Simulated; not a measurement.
# How many bands does the GW gap of Ta3N5 (Cmcm) need?, part 2 of 2

Wanted: a G0W0 gap for Ta3N5 (Cmcm) that is converged in bands and cutoff, or an estimate of the limit.

G0W0 on r2SCAN, plane waves, PAW. Known limits of the many-body steps: not at the basis limit; no spin-orbit coupling.

So far. Step 4 (1024 empty bands, screening to 170 eV): Against the run with 4×4×2 mesh, 476 empty bands, screening to 102 eV, the gap moves by +0.13 eV.

## (5) Changing the frequency model: 4×4×2 mesh, 1024 empty bands, screening to 170 eV, plasmon pole

A plasmon pole stands in for the full frequency dependence of the screening; this run shows what that costs in accuracy.

File input.yaml:

```yaml
crystal:
  lattice:
    - [1.9431, -5.1059, 0.0]
    - [1.9431, 5.1059, 0.0]
    - [0.0, 0.0, 10.2624]
  atoms:
    - { symbol: Ta, position: [0.8029, 0.1971, 0.25] }
    - { symbol: Ta, position: [0.1971, 0.8029, 0.75] }
    - { symbol: Ta, position: [0.86545, 0.13455, 0.55906] }
    - { symbol: Ta, position: [0.13455, 0.86545, 0.05906] }
    - { symbol: Ta, position: [0.13455, 0.86545, 0.44094] }
    - { symbol: Ta, position: [0.86545, 0.13455, 0.94094] }
    - { symbol: "N", position: [0.23678, 0.76322, 0.25] }
    - { symbol: "N", position: [0.76322, 0.23678, 0.75] }
    - { symbol: "N", position: [0.95299, 0.04701, 0.11949] }
    - { symbol: "N", position: [0.04701, 0.95299, 0.61949] }
    - { symbol: "N", position: [0.04701, 0.95299, 0.88051] }
    - { symbol: "N", position: [0.95299, 0.04701, 0.38051] }
    - { symbol: "N", position: [0.69138, 0.30862, 0.07378] }
    - { symbol: "N", position: [0.30862, 0.69138, 0.57378] }
    - { symbol: "N", position: [0.30862, 0.69138, 0.92622] }
    - { symbol: "N", position: [0.69138, 0.30862, 0.42622] }
kpoints:
  mp_grid: { grid: [4, 4, 2] }
hamiltonian:
  xc: r2scan
scf:
  occupations: { method: fixed }
gw:
  n_empty_bands: 1024
  ecut_chi: 170.0
  qp_bands: [v4, c4]
  qp_kpoints: band_edges
  screening: { model: godby_needs }
```

Run with:

```sh
$ dft run input.yaml --threads 3 --pin off --max-ram 92160MiB --backend cuda --events-out ev --progress --plain --runs-dir out --devices 1 --max-vram 13GiB
```

Numbers of over 12 decimals in the logs are rounded to 6 here.

Log:

```text
GPUs: using 1 of 1 available (devices: 1).
[...]
GPU FFT provider: cuFFT
GPU libraries: cuBLAS 13.8.2, cuFFT 12.4.0, cuSOLVER 12.3.4
Crystal: 16 atoms, lattice volume = 203.632 Å³
Basis set: ecut = 500 eV, 5109 PW (Γ), exchange–correlation on 160×160×300 points (64 copies of the dense FFT grid, shifted against one another)
Bands: 80, of which v1, the nominal top of the filled ones, is band 64 counted from 1 (63 counted from 0)
[...]
0    68     14.5584   -13.2366    -5.2200   -18.8393  0.8141    14.9414    14.9410  root
[...]
13    65     13.6557   -13.4783    -4.6328   -18.4430  0.8160    13.9879    13.9875  root
    13    66     13.6557   -13.4783    -4.6328   -18.4430  0.8160    13.9879    13.9875  root
    13    67     14.7747   -13.2426    -4.5854   -18.2378  0.8125    15.1851    15.1845  root
    13    68     14.7747   -13.2426    -4.5854   -18.2378  0.8125    15.1851    15.1845  root
[key lines of the parts left out:]
SCF converged after 8 iterations
Free energy (F): -63534.352776 eV
Fermi energy:    11.714369 eV
```

Wall time 4.1 min (1 × NVIDIA H100 80GB HBM3 (shared by 6 runs) with 3 threads of AMD EPYC 7R13 (Zen 3), shared host); peak memory 8.5 GiB; 9.3 min of CPU time.

Numbers from this step:

```yaml
bands_summed: 1088
plasmon_pole_fit_frequency: 29.44 eV
rpa_eps_infinity_on_this_mesh_eigenvalues: 8.950, 9.032, 10.41
plane_waves_in_the_screening_matrix: 1023
g0w0_gap_on_the_mesh: 1.854 eV
k_of_the_valence_top: 0, 0, 0
k_of_the_conduction_bottom: -0.5, -0.5, 0
starting_gap_on_the_mesh: 1.593 eV
least_direct_g0w0_gap_on_the_computed_points: 2.085 eV
```

Against the run with 4×4×2 mesh, 1024 empty bands, screening to 170 eV, the gap moves by −0.09 eV.

## (6) Changing the files and raising the bands: 4×4×2 mesh, 1519 empty bands, screening to 221 eV, hard PAW files

Other atomic data (hard PAW) test the pseudisation: the cutoff goes from 500 to 870 eV and the valence electrons from 128 to 212, which opens shells that were frozen. Bands and screening cutoff change too, so the step is no clean test of the files.

Edit input.yaml of step 5 so:

```diff
@@ -26,2 +26,3 @@
   xc: r2scan
+  pseudopotentials: { kind: paw, source: dft }
 scf:
@@ -29,6 +30,6 @@
 gw:
-  n_empty_bands: 1024
-  ecut_chi: 170.0
+  n_empty_bands: 1519
+  ecut_chi: 221.0
   qp_bands: [v4, c4]
   qp_kpoints: band_edges
-  screening: { model: godby_needs }
+  screening: { model: contour_deformation }
```

Log:

```text
GPUs: using 1 of 1 available (devices: 1).
[...]
GPU FFT provider: cuFFT
GPU libraries: cuBLAS 13.8.2, cuFFT 12.4.0, cuSOLVER 12.3.4
Crystal: 16 atoms, lattice volume = 203.632 Å³
Basis set: ecut = 870 eV, 11833 PW (Γ), exchange–correlation on 216×216×400 points (64 copies of the dense FFT grid, shifted against one another)
Bands: 128, of which v1, the nominal top of the filled ones, is band 106 counted from 1 (105 counted from 0)
[...]
0   110     16.7468   -13.2449    -5.3548   -18.8437  0.7714    16.9917    16.9907  root
[...]
13   107     15.8411   -13.5123    -4.7488   -18.4670  0.7808    16.0476    16.0470  root
    13   108     15.8411   -13.5123    -4.7488   -18.4670  0.7808    16.0476    16.0470  root
    13   109     16.9585   -13.2976    -4.7356   -18.2782  0.7766    17.2044    17.2035  root
    13   110     16.9585   -13.2976    -4.7356   -18.2782  0.7766    17.2044    17.2035  root
[key lines of the parts left out:]
SCF converged after 11 iterations
Free energy (F): -104622.142735 eV
Fermi energy:    13.896970 eV
```

The job ended after 6.6 min (1 × NVIDIA H100 80GB HBM3 (shared by 6 runs) with 3 threads; peak memory 12 GiB).

Numbers from this step:

- bands summed: 1625
- RPA ε∞ on this mesh (eigenvalues): 8.978, 9.063, 10.44
- plane waves in the screening matrix: 1561
- G0W0 gap on the mesh: 2.002 eV
- k of the valence top: 0, 0, 0
- k of the conduction bottom: -0.5, -0.5, 0
- starting gap on the mesh: 1.596 eV
- least direct G0W0 gap on the computed points: 2.222 eV

Against the run with 4×4×2 mesh, 1024 empty bands, screening to 170 eV, the gap moves by +0.05 eV.

## (7) Side by side

Times are wall times on 1 × NVIDIA H100 80GB HBM3 (shared by 6 runs) with 3 threads of AMD EPYC 7R13 (Zen 3), shared host, good to a factor of about two.

```csv
mesh,files,frequency,bands summed,cutoff (eV),start (eV),G0W0 (eV),time,host memory (GiB)
4×4×2,default PAW,contour deformation,232,51,1.593,1.729,39 s,1.8
4×4×2,default PAW,contour deformation,540,102,1.593,1.814,79 s,2.7
4×4×2,default PAW,contour deformation,1088,170,1.593,1.949,4.3 min,5.1
4×4×2,default PAW,plasmon pole,1088,170,1.593,1.854,4.1 min,8.5
4×4×2,hard PAW,contour deformation,1625,221,1.596,2.002,6.6 min,12
```

How the two edges are built up, in eV (the quasiparticle level is the starting level plus Σx plus Σc less Vxc):

```csv
run,edge,start,Σx,Σc,Vxc,Z,QP
232 bands,valence top,11.71,-21.50,3.14,-19.06,0.77,12.41
232 bands,conduction bottom,13.31,-13.01,-4.20,-18.04,0.80,14.14
540 bands,valence top,11.71,-21.50,2.67,-19.06,0.76,11.94
540 bands,conduction bottom,13.31,-13.01,-4.59,-18.04,0.79,13.75
1088 bands,valence top,11.71,-21.50,2.37,-19.06,0.76,11.63
1088 bands,conduction bottom,13.31,-13.01,-4.76,-18.04,0.79,13.58
```

## (8) Results

| Item | Value |
| --- | --- |
| 232 bands, 51 eV | 1.729 eV |
| 540 bands, 102 eV | 1.814 eV |
| 1088 bands, 170 eV | 1.949 eV |
| estimated limit in bands and cutoff | 2.08 eV |
| mesh and start | 4×4×2, r2SCAN |

In words: A line in one over the bands through the two highest rungs gives 2.08 eV, +0.13 eV from the top rung; the pair below gives 1.88 eV, so the estimate is still climbing. The rungs stand 0.35 eV (232 bands), 0.27 eV (540 bands) and 0.13 eV (1088 bands) from it. From 232 to 1088 bands the gap moves by +0.22 eV while the time grows 6.6-fold. Σc changes by −0.78 eV at the valence top and −0.56 eV at the conduction bottom, so the levels themselves move more than the gap between them. The plasmon-pole model gives −0.09 eV against contour deformation, 27 % of the correction, and saved no time in this program. With hard PAW files and 1625 bands the gap is 2.00 eV; the line for the default PAW files gives 1.99 eV at that count, a difference of +0.01 eV that holds the line's own error too. The 4×4×2 mesh misses a band edge: over a band path and its finer mesh (run apart) the r2SCAN gap is 1.55 eV, so the G0W0 gap over the zone may lie about 0.05 eV below its value on the mesh. The many-body steps are scalar-relativistic: spin-orbit coupling is not in them.

[Paths, hosts, dates, memory and timing lines, banners, echoed tables and standing remarks are left out of the program output.]

[Logs are printed without paths, hosts, clocks, repeated set-up lines and the standing remarks that a program may print on its own settings, such as how far it seeks lower states.]

[Runs of the session that timed out or met a known fault of the program may be left out.]

[Cells called generated may have been cut or substituted from an entry of the Crystallography Open Database or the Materials Project.]

[Hosts, paths, dates, database ids (printed as entryN), source tags and the programs' standing remarks are cut or masked in the printed files.]
